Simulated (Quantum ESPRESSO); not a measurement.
**BaF2 (Frankdicksonite): zone-centre phonons**

Which modes does BaF2 (Frankdicksonite) have at the zone centre?

Method: DFT LDA, scalar-relativistic, plane waves, PseudoDojo norm-conserving pseudopotentials, in Quantum ESPRESSO 7.5.

### 1. Starting point

Symmetry: Fm-3m, No. 225, cubic system. The conventional cell has a = 6.200 Å, b = 6.200 Å, c = 6.200 Å, α = 90.00°, β = 90.00°, γ = 90.00°. Nearest to Ba lie 8 F at 2.68 Å. F has 4 Ba at 2.68 Å nearest. Farther neighbours and most contacts between anions are not listed.

### 2. A probe with smearing

A cheap run with smearing and empty bands tells whether the crystal has a gap, which decides between fixed occupations and smearing later on.

probe.in reads:

```
 &control
    calculation='scf',
    prefix='x',
    outdir='./tmp',
    pseudo_dir='./pseudo',
    tprnfor=.true.,
    tstress=.true.,
    verbosity='high',
 /
 &system
    ibrav=2,
    celldm(1)=11.71649095,
    nat=3,
    ntyp=2,
    ecutwfc=92.0,
    occupations='smearing',
    smearing='gaussian',
    degauss=0.01,
 /
 &electrons
    conv_thr=1.0d-07,
    mixing_beta=0.7,
    electron_maxstep=100,
 /
ATOMIC_SPECIES
 Ba    137.3270  Ba.upf
 F      18.9984  F.upf
ATOMIC_POSITIONS crystal
 Ba     0.000000000   0.000000000   0.000000000
 F      0.750000000   0.750000000   0.750000000
 F      0.250000000   0.250000000   0.250000000
K_POINTS automatic
 6 6 6 0 0 0
```

Started as:

```console
$ OMP_NUM_THREADS=1 mpirun -n 4 pw.x -nk 4 -in probe.in > probe.out
```

The program printed:

```text
[banners, grids, parts of the stress and lines that vanish by symmetry left out]
Program PWSCF v.7.5
     bravais-lattice index     =            2
     lattice parameter (alat)  =      11.7165  a.u.
[...]
kinetic-energy cutoff     =      92.0000  Ry
     charge density cutoff     =     368.0000  Ry
     scf convergence threshold =      1.0E-07
[...]
Exchange-correlation= SLA  PW   NOGX NOGC
                           (   1   4   0   0   0   0   0)
[...]
48 Sym. Ops., with inversion, found
[...]
(     0          1          0      )
                  (     0          0          1      )
[...]
(  0.0000000  1.0000000  0.0000000 )
                  (  0.0000000  0.0000000  1.0000000 )
[...]
(     1          0         -1      )
                  (     0          0         -1      )
[...]
(     0          1         -1      )
                  (     0          1          0      )
[...]
( -1.0000000  0.0000000  0.0000000 )
                  (  0.0000000  1.0000000  0.0000000 )
[...]
number of k points=    16  Gaussian smearing, width (Ry)=  0.0100
[...]
End of self-consistent calculation
[...]
the Fermi energy is     6.7381 ev
!    total energy              =    -155.16444757 Ry
[...]
convergence has been achieved in   8 iterations
[...]
atom    1 type  1   force =    -0.00000000   -0.00000000   -0.00000000
     atom    2 type  2   force =     0.00000000    0.00000000    0.00000000
     atom    3 type  2   force =     0.00000000    0.00000000    0.00000000
[...]
Total force =     0.000000     Total SCF correction =     0.000000
[...]
total   stress  (Ry/bohr**3)                   (kbar)     P=      -41.49
[...]
XML data file, charge density, pseudopotentials, collected wavefunctions

   JOB DONE.
```

Run time: 8.9 s. Hardware: 4 MPI ranks of Arm Neoverse V1, shared host.

Read from the output:

| Quantity | Value |
| --- | --- |
| volume per atom | 19.86 Å³ |
| pressure | -4.149 GPa |
| gap on the k-mesh | 6.451 eV |

A gap of 6.5 eV opens on this mesh, so the crystal is taken as an insulator; the start stands at -4.1 GPa.

### 3. Relaxation

The relaxation runs at a cutoff a fifth above that of the response, since stress converges more slowly with the basis than frequencies do. Forces and stress are brought to rest with tight thresholds.

relax.in reads:

```
 &control
    calculation='vc-relax',
    prefix='x',
    outdir='./tmp',
    pseudo_dir='./pseudo',
    tprnfor=.true.,
    tstress=.true.,
    forc_conv_thr=2.0d-05,
    etot_conv_thr=1.0d-07,
    nstep=40,
 /
 &system
    ibrav=2,
    celldm(1)=11.71649095,
    nat=3,
    ntyp=2,
    ecutwfc=110,
    occupations='fixed',
    nbnd=14,
 /
 &electrons
    conv_thr=1.0d-11,
    mixing_beta=0.7,
    electron_maxstep=100,
 /
 &ions
 /
 &cell
    press_conv_thr=0.2,
 /
ATOMIC_SPECIES
 Ba    137.3270  Ba.upf
 F      18.9984  F.upf
ATOMIC_POSITIONS crystal
 Ba     0.000000000   0.000000000   0.000000000
 F      0.750000000   0.750000000   0.750000000
 F      0.250000000   0.250000000   0.250000000
K_POINTS automatic
 6 6 6 0 0 0
```

Started as:

```console
$ OMP_NUM_THREADS=1 mpirun -n 4 pw.x -nk 4 -in relax.in > relax.out
```

The program printed:

```text
[banners, grids, parts of the stress and lines that vanish by symmetry left out]
[banner, memory and clock lines left out]
Program PWSCF v.7.5

[...]
kinetic-energy cutoff     =     110.0000  Ry
     charge density cutoff     =     440.0000  Ry
     scf convergence threshold =      1.0E-11
[...]
energy convergence thresh.=      1.0E-07
     force convergence thresh. =      2.0E-05
     press convergence thresh. =      2.0E-01
     Exchange-correlation= SLA  PW   NOGX NOGC
                           (   1   4   0   0   0   0   0)
[...]
48 Sym. Ops., with inversion, found
[...]
number of k points=    16
[...]
End of self-consistent calculation
[...]
highest occupied, lowest unoccupied level (ev):     2.7697    9.2207
!    total energy              =    -155.16449069 Ry
[...]
convergence has been achieved in  12 iterations
[...]
atom    1 type  1   force =     0.00000000    0.00000000    0.00000000
     atom    2 type  2   force =     0.00000000    0.00000000   -0.00000000
     atom    3 type  2   force =     0.00000000    0.00000000    0.00000000
     Total force =     0.000000     Total SCF correction =     0.000000
[...]
total   stress  (Ry/bohr**3)                   (kbar)     P=      -41.46
[...]
number of bfgs steps    =   0
[...]
CELL_PARAMETERS (alat= 11.71649095)
[...]
ATOMIC_POSITIONS (crystal)
Ba               0.0000000000        0.0000000000        0.0000000000
F                0.7500000000        0.7500000000        0.7500000000
F                0.2500000000        0.2500000000        0.2500000000
[...]
New effective cutoffs (rho, wfc):  445.69  111.55
[...]
End of self-consistent calculation
[...]
highest occupied, lowest unoccupied level (ev):     2.9675    9.5107
!    total energy              =    -155.16655196 Ry
[...]
convergence has been achieved in   8 iterations
[...]
atom    1 type  1   force =     0.00000000    0.00000000    0.00000000
     atom    2 type  2   force =     0.00000000    0.00000000    0.00000000
     atom    3 type  2   force =    -0.00000000   -0.00000000    0.00000000
     Total force =     0.000000     Total SCF correction =     0.000000
[...]
total   stress  (Ry/bohr**3)                   (kbar)     P=      -30.14
[...]
number of bfgs steps    =   1
[...]
CELL_PARAMETERS (alat= 11.71649095)
[...]
ATOMIC_POSITIONS (crystal)
Ba               0.0000000000        0.0000000000        0.0000000000
[...]
New effective cutoffs (rho, wfc):  455.33  113.96
[...]
End of self-consistent calculation
[...]
highest occupied, lowest unoccupied level (ev):     3.2788    9.9619
!    total energy              =    -155.16829626 Ry
[...]
convergence has been achieved in   9 iterations
[...]
atom    1 type  1   force =     0.00000000   -0.00000000   -0.00000000
     atom    2 type  2   force =    -0.00000000    0.00000000   -0.00000000
     atom    3 type  2   force =     0.00000000    0.00000000    0.00000000
     Total force =     0.000000     Total SCF correction =     0.000000
[...]
total   stress  (Ry/bohr**3)                   (kbar)     P=      -10.49
[...]
number of bfgs steps    =   2
[...]
CELL_PARAMETERS (alat= 11.71649095)
[...]
ATOMIC_POSITIONS (crystal)
[...]
New effective cutoffs (rho, wfc):  460.44  115.24
[...]
End of self-consistent calculation
[...]
highest occupied, lowest unoccupied level (ev):     3.4469   10.2030
!    total energy              =    -155.16850356 Ry
[...]
convergence has been achieved in   9 iterations
[...]
atom    1 type  1   force =     0.00000000   -0.00000000    0.00000000
     atom    2 type  2   force =     0.00000000    0.00000000   -0.00000000
     atom    3 type  2   force =    -0.00000000   -0.00000000    0.00000000
     Total force =     0.000000     Total SCF correction =     0.000000
[...]
total   stress  (Ry/bohr**3)                   (kbar)     P=        1.04
[...]
number of bfgs steps    =   3
[...]
CELL_PARAMETERS (alat= 11.71649095)
[...]
ATOMIC_POSITIONS (crystal)
[...]
New effective cutoffs (rho, wfc):  459.98  115.13
[...]
End of self-consistent calculation
[...]
highest occupied, lowest unoccupied level (ev):     3.4317   10.1812
!    total energy              =    -155.16850550 Ry
[...]
convergence has been achieved in   6 iterations
[...]
atom    1 type  1   force =     0.00000000    0.00000000    0.00000000
     atom    2 type  2   force =     0.00000000    0.00000000   -0.00000000
     atom    3 type  2   force =     0.00000000    0.00000000    0.00000000
     Total force =     0.000000     Total SCF correction =     0.000000
[...]
total   stress  (Ry/bohr**3)                   (kbar)     P=       -0.03
[...]
number of bfgs steps    =   4
[...]
small trust_radius: resetting bfgs history
[...]
CELL_PARAMETERS (alat= 11.71649095)
[...]
ATOMIC_POSITIONS (crystal)
[...]
New effective cutoffs (rho, wfc):  459.98  115.13
[...]
End of self-consistent calculation
[...]
highest occupied, lowest unoccupied level (ev):     3.4318   10.1814
!    total energy              =    -155.16850550 Ry
[...]
convergence has been achieved in   3 iterations
[...]
atom    1 type  1   force =     0.00000000    0.00000000    0.00000000
     atom    2 type  2   force =     0.00000000    0.00000000    0.00000000
     atom    3 type  2   force =     0.00000000    0.00000000    0.00000000
     Total force =     0.000000     Total SCF correction =     0.000000
[...]
total   stress  (Ry/bohr**3)                   (kbar)     P=       -0.02
[...]
bfgs converged in   6 scf cycles and   5 bfgs steps
[...]
End of BFGS Geometry Optimization
     Final enthalpy           =    -155.1685054994 Ry
     File ./tmp/x.bfgs deleted, as requested
[...]
CELL_PARAMETERS (alat= 11.71649095)
[...]
ATOMIC_POSITIONS (crystal)
[...]
F                0.7500000000        0.7500000000        0.7500000000
F                0.2500000000        0.2500000000        0.2500000000
[...]
Final scf calculation at the relaxed structure.
[...]
kinetic-energy cutoff     =     110.0000  Ry
     charge density cutoff     =     440.0000  Ry
     scf convergence threshold =      1.0E-13
[...]
press convergence thresh. =      2.0E-01
     Exchange-correlation= SLA  PW   NOGX NOGC
                           (   1   4   0   0   0   0   0)
[...]
48 Sym. Ops., with inversion, found
[...]
number of k points=    16
[...]
End of self-consistent calculation
[...]
highest occupied, lowest unoccupied level (ev):     3.4318   10.1814
!    total energy              =    -155.16850469 Ry
[...]
convergence has been achieved in  12 iterations
[...]
atom    1 type  1   force =     0.00000000    0.00000000    0.00000000
     atom    2 type  2   force =    -0.00000000   -0.00000000    0.00000000
     atom    3 type  2   force =     0.00000000    0.00000000    0.00000000
     Total force =     0.000000     Total SCF correction =     0.000000
[...]
total   stress  (Ry/bohr**3)                   (kbar)     P=       -0.01
[...]
XML data file, charge density, pseudopotentials, collected wavefunctions
```

It took 61 s on 4 MPI ranks.

Step by step:

```csv
step,energy less that of the first step (eV),largest force (eV/Å),pressure (GPa),volume (Å³)
1,0.0000,0.0000,-4.15,59.58
2,-0.0280,0.0000,-3.01,58.33
3,-0.0518,0.0000,-1.05,56.49
4,-0.0546,0.0000,0.10,55.55
5,-0.0546,0.0000,0.00,55.64
6,-0.0546,0.0000,0.00,55.64
7,-0.0546,0.0000,0.00,55.64
```

```csv
"conventional cell, symmetrised",before,after,change
a (Å),6.200,6.060,-2.3 %
b (Å),6.200,6.060,-2.3 %
c (Å),6.200,6.060,-2.3 %
volume (Å³/atom),19.86,18.55,-6.6 %
```

Final coordinates:

```cif
data_structure
_symmetry_space_group_name_H-M 'P 1'
_symmetry_Int_Tables_number 1
_cell_length_a 4.2851
_cell_length_b 4.2851
_cell_length_c 4.2851
_cell_angle_alpha 60.000
_cell_angle_beta 60.000
_cell_angle_gamma 60.000
_cell_volume 55.64
loop_
_atom_site_label
_atom_site_type_symbol
_atom_site_fract_x
_atom_site_fract_y
_atom_site_fract_z
_atom_site_occupancy
Ba1 Ba 0.00000 0.00000 0.00000 1
F2 F 0.75000 0.75000 0.75000 1
F3 F 0.25000 0.25000 0.25000 1
```

The last row of the table of steps is pw.x's closing run on a basis chosen anew for the final cell, so its energy can jump.

This step gave:

- volume per atom: 18.55 Å³
- pressure: -0.001 GPa
- gap on the k-mesh: 6.750 eV

The volume changes by -6.6 % from the cell with which this run began.

### 4. Ground state

Perturbation theory inherits every error of the wavefunctions, so the threshold is set near the limit of the arithmetic. With a gap, occupations are fixed, which also allows the response to an electric field.

scf.in reads:

```
 &control
    calculation='scf',
    prefix='x',
    outdir='./tmp',
    pseudo_dir='./pseudo',
    tprnfor=.true.,
    tstress=.true.,
 /
 &system
    ibrav=2,
    celldm(1)=11.45172089,
    nat=3,
    ntyp=2,
    ecutwfc=92.0,
    occupations='fixed',
    nbnd=14,
 /
 &electrons
    conv_thr=1.0d-12,
    mixing_beta=0.7,
    electron_maxstep=100,
 /
ATOMIC_SPECIES
 Ba    137.3270  Ba.upf
 F      18.9984  F.upf
ATOMIC_POSITIONS crystal
 Ba     0.000000000   0.000000000   0.000000000
 F      0.750000000   0.750000000   0.750000000
 F      0.250000000   0.250000000   0.250000000
K_POINTS automatic
 8 8 8 0 0 0
```

Started as:

```console
$ OMP_NUM_THREADS=1 mpirun -n 4 pw.x -nk 4 -in scf.in > scf.out
```

The program printed:

```text
[banners, grids, parts of the stress and lines that vanish by symmetry left out]
[banner, memory and clock lines left out]
Program PWSCF v.7.5

[...]
kinetic-energy cutoff     =      92.0000  Ry
     charge density cutoff     =     368.0000  Ry
     scf convergence threshold =      1.0E-12
[...]
Exchange-correlation= SLA  PW   NOGX NOGC
                           (   1   4   0   0   0   0   0)
[...]
48 Sym. Ops., with inversion, found
[...]
number of k points=    29
[...]
End of self-consistent calculation
[...]
highest occupied, lowest unoccupied level (ev):     3.4694   10.1814
!    total energy              =    -155.16846152 Ry
[...]
convergence has been achieved in  13 iterations
[...]
atom    1 type  1   force =     0.00000000    0.00000000    0.00000000
     atom    2 type  2   force =     0.00000000    0.00000000   -0.00000000
     atom    3 type  2   force =    -0.00000000   -0.00000000    0.00000000
     Total force =     0.000000     Total SCF correction =     0.000000
[...]
total   stress  (Ry/bohr**3)                   (kbar)     P=       -0.08
[...]
XML data file, charge density, pseudopotentials, collected wavefunctions
```

It took 16 s on 4 MPI ranks; 63 s of CPU time.

This step gave:

| Item | Value |
| --- | --- |
| pressure | -0.008 GPa |
| gap on the k-mesh | 6.712 eV |

The cell stands at -0.008 GPa, close enough for phonons.

[end of part 1 of 4]

[Host names and launcher messages were left out of these logs when they were recorded.]

[Logs are printed without paths, hosts, clocks, repeated set-up lines and the standing remarks that a program may print on its own settings, such as how far it seeks lower states.]

[Hosts, paths, dates, database ids (printed as entryN), source tags and the programs' standing remarks are cut or masked in the printed files.]
